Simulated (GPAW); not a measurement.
# A resonance of the O K edge of TiO2 (Anatase, I4_1/amd) against bond length

The cell was scaled uniformly, with the atoms at fixed fractional places, and the O K spectrum of atom 3 (2 Ti at 1.93 Å and 1 Ti at 1.98 Å (distorted T-shaped, site symmetry 2mm) at V × 1) was computed each time (GPAW, revPBE, full core hole (charged cell), 12-atom cell with 5.4 Å between holes, 5×5×5 k points, dipole transitions, Gaussian full width 0.9 eV up to 4 eV, rising linearly to 3.5 eV at 25 eV). One of the maxima over 12 eV that can be followed through the series is drawn at random; its energy counts from each run's own zero, the lowest empty level, and is refined by a parabola through three grid points.

| volume | nearest distance R (Å) | maximum (eV) |
| --- | --- | --- |
| V × 0.94 | 1.894 | 15.84 |
| V × 0.97 | 1.914 | 15.48 |
| V × 1 | 1.934 | 15.13 |
| V × 1.03 | 1.953 | 14.79 |
| V × 1.06 | 1.972 | ? |

**Question.** A scattering resonance should follow E = a + b/R². Fit this to the given rows and predict the maximum at V × 1.06.

With x = 1/R²: 0.27877, 0.27297, 0.26735 and 0.26218 Å⁻², mean 0.27032; the mean of E is 15.310 eV. Σ(x − x̄)(E − Ē) = 0.009696 and Σ(x − x̄)² = 0.0001535, so b = 63.2 eV Å² and a = 15.310 − 63.2 × 0.27032 = -1.77 eV. The line passes the given rows within 0.01 eV. At R = 1.972 Å, x = 0.25715 and E = 14.48 eV. The run gives 14.46 eV: the extrapolation misses by +0.02 eV, against a total move of 1.38 eV over the series. The offset a shouldn't be read as the rule's energy origin: the zero itself moves with volume. Over so small a range of R any smooth trend fits this form. The holes are only 5.4 Å apart, so the shape is probably not converged with cell size; no larger cell was run here. The mesh is coarse (0.27 Å⁻¹ between points), so small maxima may be mesh ripples.

Wall times in the study that this comes from, which may hold more runs than are used here (GPAW, revPBE, TiO2, cutoff 500 eV), all on 4 MPI ranks of Arm Neoverse V1, shared host:

| run | atoms | k-mesh | spectrum's k-mesh | empty bands | core hole | wall time |
| --- | --- | --- | --- | --- | --- | --- |
| SCF | 6 | 9×9×9 | – | – | – | 80 s |
| core-level spectrum | 12 | 4×3×4 | 5×5×5 | 104 | FCH | 2.3 min |
| core-level spectrum | 12 | 4×3×4 | 5×5×5 | 99 | FCH | 3.5 min |
| core-level spectrum | 12 | 4×3×4 | 5×5×5 | 102 | FCH | 2.3 min |
| core-level spectrum | 12 | 4×3×4 | 5×5×5 | 106 | FCH | 2.6 min |
| core-level spectrum | 12 | 4×3×4 | 5×5×5 | 109 | FCH | 2.8 min |

[Hosts, paths, dates, database ids (printed as entryN), source tags and the programs' standing remarks are cut or masked in the printed files.]

[Lists of maxima count a maximum above −3 eV only where it reaches 4 % of the highest in the window and stands out from its surroundings by 2 % of it (1.5 % where it reaches 55 %); shoulders and weaker maxima are passed over, and of the rest the first, up to two pre-edge ones and the few strongest are named.]
